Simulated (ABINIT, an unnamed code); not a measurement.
# Excitons of KBr (Pm-3m): kernels and approximations, part 3 of 3

Aim: the absorption spectrum of KBr (Pm-3m) with electron-hole interaction, and what each part of the kernel does.

ABINIT 10.8.3.22 (patched build) and the unnamed code; LDA and many-body steps on it, plane waves. Known limits of the many-body steps: not at the basis limit; no spin-orbit coupling; coarse k mesh; bindings not settled in the k mesh.

So far. Step 13 (Empty states on the mesh, 4×4×4 mesh, 22 bands): On this mesh the gap is 3.765 eV.

## 14. Denser, shifted k mesh (4×4×4)

This step: Bethe-Salpeter equation on LDA with a scissors shift, plane waves, norm-conserving pseudopotentials.

Input file run.abi:

```
acell 3*1.0 Angstrom
rprim 
  4.043499000000 0.000000000000 0.000000000000
  0.000000000000 4.043499000000 0.000000000000
  0.000000000000 0.000000000000 4.043499000000
ntypat 2
znucl 19 35
natom 2
typat 1 2
xred 
  0.000000000000 0.000000000000 0.000000000000
  0.500000000000 0.500000000000 0.500000000000
pp_dirpath "pseudos"
pseudos "K.upf, Br.upf"
ecut 32
ngkpt 4 4 4
nshiftk 1
shiftk 0.11 0.21 0.31
kptopt 3
chksymbreak 0
istwfk *1
occopt 1
irdwfk 1
optdriver 99
bs_calctype 1
mbpt_sciss 2.286 eV
bs_loband 6
nband 14
bs_exchange_term 1
bs_coulomb_term 21
bs_coupling 0
bs_algorithm 2
bs_freq_mesh 0 12 0.1 eV
zcut 0.15 eV
ecuteps 3
ecutwfn 16
inclvkb 2
mdf_epsinf 2.9
irdden 1
bs_haydock_niter 300
bs_haydock_tol -0.02 0
indata_prefix "in"
outdata_prefix "out"
tmpdata_prefix "tmp"
```

The run is started by

```
$ abinit run.abi > log
```

Numbers of over 12 decimals in the logs are rounded to 6 here.

Log:

```text
.Version 10.8.3.22 of ABINIT. v10.8.2 released Aug 2026.

 Symmetries : space group Pm -3 m (#221); Bravais cP (primitive cubic)
[... echo of the input left out ...]
== DATASET  1 ==================================================================
-   mpi_nproc: 1, omp_nthreads: -1 (-1 if OMP is not activated)

--- !DatasetInfo
iteration_state: {dtset: 1, }
dimensions: {natom: 2, nkpt: 64, mband: 14, nsppol: 1, nspinor: 1, nspden: 1, mpw: 1378, }
cutoff_energies: {ecut:  16.0, pawecutdg:  -1.0, }
[...]
0.1000   2.6688   0.0011   2.2529   0.0005   2.4993   0.0008
   0.2000   2.6699   0.0023   2.2533   0.0009   2.5001   0.0016
[...]
0.8000   2.6931   0.0095   2.2624   0.0037   2.5168   0.0068
   0.9000   2.6998   0.0108   2.2650   0.0041   2.5216   0.0077

== END DATASET(S) ==============================================================
================================================================================

 -outvars: echo values of variables after computation  --------
           etotal      0.0000000000E+00
            nband          14
             nkpt          64
          spgroup         221
 [... the other variables as echoed above ...]

 Calculation completed.
```

Numbers from this step:

* direct gap of the transition levels: 6.295 eV
* transitions in the window: 1152
* Coulomb term of one mesh cell: 0.8724 eV

## 15. Negative scissors

Edit run.abi of step 14 so:

```diff
@@ -15,6 +15,6 @@
 ecut 32
-ngkpt 4 4 4
+ngkpt 2 2 2
 nshiftk 1
-shiftk 0.11 0.21 0.31
-kptopt 3
+shiftk 0 0 0
+kptopt 1
 chksymbreak 0
@@ -25,18 +25,15 @@
 bs_calctype 1
-mbpt_sciss 2.286 eV
+mbpt_sciss -3.0 eV
 bs_loband 6
-nband 14
+nband 10
 bs_exchange_term 1
-bs_coulomb_term 21
+bs_coulomb_term 11
 bs_coupling 0
-bs_algorithm 2
-bs_freq_mesh 0 12 0.1 eV
+bs_algorithm 1
+bs_freq_mesh 0 4 0.05 eV
 zcut 0.15 eV
-ecuteps 3
+ecuteps 3.6
 ecutwfn 16
 inclvkb 2
-mdf_epsinf 2.9
-irdden 1
-bs_haydock_niter 300
-bs_haydock_tol -0.02 0
+irdscr 1
 indata_prefix "in"
```

The run is started by

```
$ abinit run.abi > log
```

Log:

```text
.Version 10.8.3.22 of ABINIT. v10.8.2 released Aug 2026.

 Symmetries : space group Pm -3 m (#221); Bravais cP (primitive cubic)
[... echo of the input left out ...]
== DATASET  1 ==================================================================
-   mpi_nproc: 1, omp_nthreads: -1 (-1 if OMP is not activated)

--- !DatasetInfo
iteration_state: {dtset: 1, }
dimensions: {natom: 2, nkpt: 4, mband: 10, nsppol: 1, nspinor: 1, nspden: 1, mpw: 1406, }
cutoff_energies: {ecut:  16.0, pawecutdg:  -1.0, }
electrons: {nelect:   1.60000000E+01, charge:   0.00000000E+00, occopt:   1.00000000E+00, tsmear:   1.00000000E-02, }

 Exciton: Calculation of dielectric properties by solving the Bethe-Salpeter equation
 in frequency domain and reciprocal space on a transitions basis set.
 Based on a program developed by L. Reining, V. Olevano, F. Sottile,
 S. Albrecht, and G. Onida. Incorporated in ABINIT by M. Giantomassi.

.Using double precision arithmetic ; gwpc =  8

[... cell and pseudopotentials left out ...]
--------------------------------------------------------------------------------

 ==== K-mesh for the wavefunctions ====
 Number of points in the irreducible wedge :     4
[... list of points left out ...]
 Together with 48 symmetry operations and time-reversal symmetry
 yields     8 points in the full Brillouin Zone.

 ==== Q-mesh for the screening function ====
 Number of points in the irreducible wedge :     4
[... list of points left out ...]
 Together with 48 symmetry operations and time-reversal symmetry
 yields     8 points in the full Brillouin Zone.

 vcoul_init : cutoff-mode = AUXILIARY_FUNCTION
 q-points for optical limit:   1
     1)      0.000010    0.000020    0.000030
 setmesh: FFT mesh size selected  =    20x   20x   20
[...]
q = (  0.000000  0.000000  1.216120) [r.l.u.]
 Number of electrons calculated from density =   15.9977; Expected =   16.0000
 average of density, n =  0.035858
 r_s =    1.8812
 omega_plasma =   18.2663 [eV]

. Writing resonant excitonic Hamiltonian on file out_BSR; file size=   0.00 [Gb].
 Direct diagonalization of the resonant excitonic Hamiltonian, Matrix size= 48
. Using LAPACK sequential version.
 Excitonic eigenvalues in eV up to n=   32
  -0.55683  -0.55662  -0.55579   0.70882   0.72601   0.73451   1.52171   1.52566
   1.55156   1.74363   1.83097   1.84891   2.10675   2.13114   2.13259   2.22326
   2.23181   2.23715   2.31013   2.32199   2.37268   2.41291   2.41311   2.41397
   2.95657   2.95657   2.95676   3.01675   3.01693   3.01694   3.37540   3.38100

 First excitonic eigenvalue=   -0.56 [eV]
 Last  excitonic eigenvalue=    4.83 [eV]

 GW  direct gap       0.74  0.00 [eV]
 EXC direct gap       0.56  0.00 [eV]
 EXC binding energy   0.19  0.00 [eV]

 Excitonic eigenvalues up to the GW energy gap [eV]
  4 (  0.71  0.00)
  5 (  0.73  0.00)
  6 (  0.73  0.00)

 Macroscopic dielectric function:
 omega [eV] <KS_RPA_nlf>  <GW_RPA_nlf>  <BSE>
   0.0000   2.9980   0.0000   6.9436   0.0000  -2.8633   0.0000
   0.0500   2.9982   0.0012   6.9573   0.0972  -2.9006  -0.3159
   0.1000   2.9989   0.0025   6.9987   0.1989  -3.0138  -0.6584
[...]
0.4000   3.0114   0.0102   7.9724   1.3505  -4.8536  -6.4237
   0.4500   3.0150   0.0115   8.2872   1.8023  -4.3002  -9.1194

 Writing KS-RPA macroscopic dielectric function without local fields to file: out_RPA_NLF_MDF
 Writing GW-RPA macroscopic dielectric function without local fields to file: out_GW_NLF_MDF
 Writing EXC Macroscopic dielectric function to file: out_EXC_MDF

== END DATASET(S) ==============================================================
================================================================================

 -outvars: echo values of variables after computation  --------
           etotal      0.0000000000E+00
            nband          10
             nkpt           4
          spgroup         221
 [... the other variables as echoed above ...]

 Calculation completed.
```

The run ended normally, though the input holds a fault or crude settings.

The fault put into this input: negative scissors.

## 16. The runs together

| run | mesh | transitions | broadening (eV) | direct gap (eV) | lowest state (eV) | binding (eV) | mesh cell's term (eV) | tallest peak (eV) | height |
| --- | --- | --- | --- | --- | --- | --- | --- | --- | --- |
| excitons | 2×2×2 | 96 | 0.15 | 6.027 | 4.726 | 1.301 | 1.404 | 4.70 | 14.9 |
| triplet (no exchange term) | 2×2×2 | 72 | 0.15 | 6.027 | 4.602 | 1.425 | 1.404 | - | - |
| beyond Tamm-Dancoff | 2×2×2 | 72 | 0.15 | 6.027 | 4.730 | 1.297 | 1.404 | 4.70 | 14.0 |
| RPA with local fields (no direct term) | 2×2×2 | 96 | 0.15 | 6.027 | - | - | - | 8.80 | 16.3 |
| model screening | 2×2×2 | 96 | 0.15 | 6.027 | - | - | 1.745 | 4.50 | 13.0 |
| denser, shifted k mesh (4×4×4) | 4×4×4 | 1152 | 0.15 | 6.295 | - | - | 0.872 | 7.80 | 5.52 |
| denser, shifted k mesh (4×4×4) | 4×4×4 | 1152 | 0.15 | 6.295 | - | - | 0.872 | 7.80 | 5.52 |

## 17. Outcome

- excitons: lowest state 4.726 eV (not settled in the k mesh)
- triplet (no exchange term): lowest state 4.602 eV (not settled in the k mesh)
- beyond Tamm-Dancoff: lowest state 4.730 eV (not settled in the k mesh)
- RPA with local fields (no direct term): tallest peak 8.8 eV
- model screening: tallest peak 4.5 eV
- denser, shifted k mesh (4×4×4): tallest peak 7.8 eV
- denser, shifted k mesh (4×4×4): tallest peak 7.8 eV

What this shows: On the 2×2×2 mesh the lowest exciton lies at 4.726 eV, 1.301 eV below the direct gap; one cell of the mesh carries a screened Coulomb term of 1.40 eV, so this binding is not shown settled. Triplet (no exchange term), against «excitons (2×2×2)»: the lowest state moves by −0.125 eV (keys changed: nband, bs_exchange_term and bs_freq_mesh). Triplets are dark. Beyond Tamm-Dancoff, against «excitons (2×2×2)»: the lowest state stays within 0.01 eV (keys changed: nband, bs_coupling and bs_freq_mesh). RPA with local fields (no direct term), against «excitons (2×2×2)»: the tallest peak goes from 4.70 eV to 8.80 eV (keys changed: bs_coulomb_term, bs_algorithm, bs_haydock_niter and bs_haydock_tol). Model screening, against «excitons (2×2×2)»: the tallest peak goes from 4.70 eV to 4.50 eV (keys changed: bs_coulomb_term, bs_algorithm, irdscr, mdf_epsinf, irdden, bs_haydock_niter and bs_haydock_tol). Denser, shifted k mesh (4×4×4), against «model screening (2×2×2)»: the tallest peak goes from 4.50 eV to 7.80 eV (keys changed: ngkpt, shiftk, kptopt, nband, ecuteps and the band window). Denser, shifted k mesh (4×4×4), against «denser, shifted k mesh (4×4×4)»: the tallest peak stays. For «beyond Tamm-Dancoff» the program prints the energy to 0.01 eV alone, so further digits and smaller shifts mean nothing. A rigid shift treats all transitions alike. In the G0W0 table the openings from the upper filled bands to the empty bands at the same k run from +2.32 to +2.99 eV (median +2.70), where the shift is +2.29 eV, so peaks stand off by such differences. Lines within a few meV of each other can be one level split by numerical noise, or distinct levels. Screening is static and electronic alone, and only transitions inside the band window count. The 2×2×2 mesh is coarse for this cell, which bears on the long-range parts of exchange and screening. The many-body steps are scalar-relativistic: spin-orbit coupling is not in them.

[Paths, hosts, dates, memory and timing lines, banners, echoed tables and standing remarks are left out of the program output.]

[Logs are printed without paths, hosts, clocks, repeated set-up lines and the standing remarks that a program may print on its own settings, such as how far it seeks lower states.]

[Runs of the session that timed out or met a known fault of the program may be left out.]

[Hosts, paths, dates, database ids (printed as entryN), source tags and the programs' standing remarks are cut or masked in the printed files.]

[G0W0 gaps are taken among the corrected bands and points alone; a level outside them can change the order at an edge.]

[Where the unnamed code stands beside ABINIT at settings called matched, ABINIT's density can come from a denser mesh and the files from another edition; pairs whose starting gaps differed by over 0.03 eV were left out, so agreement reads better than it is.]
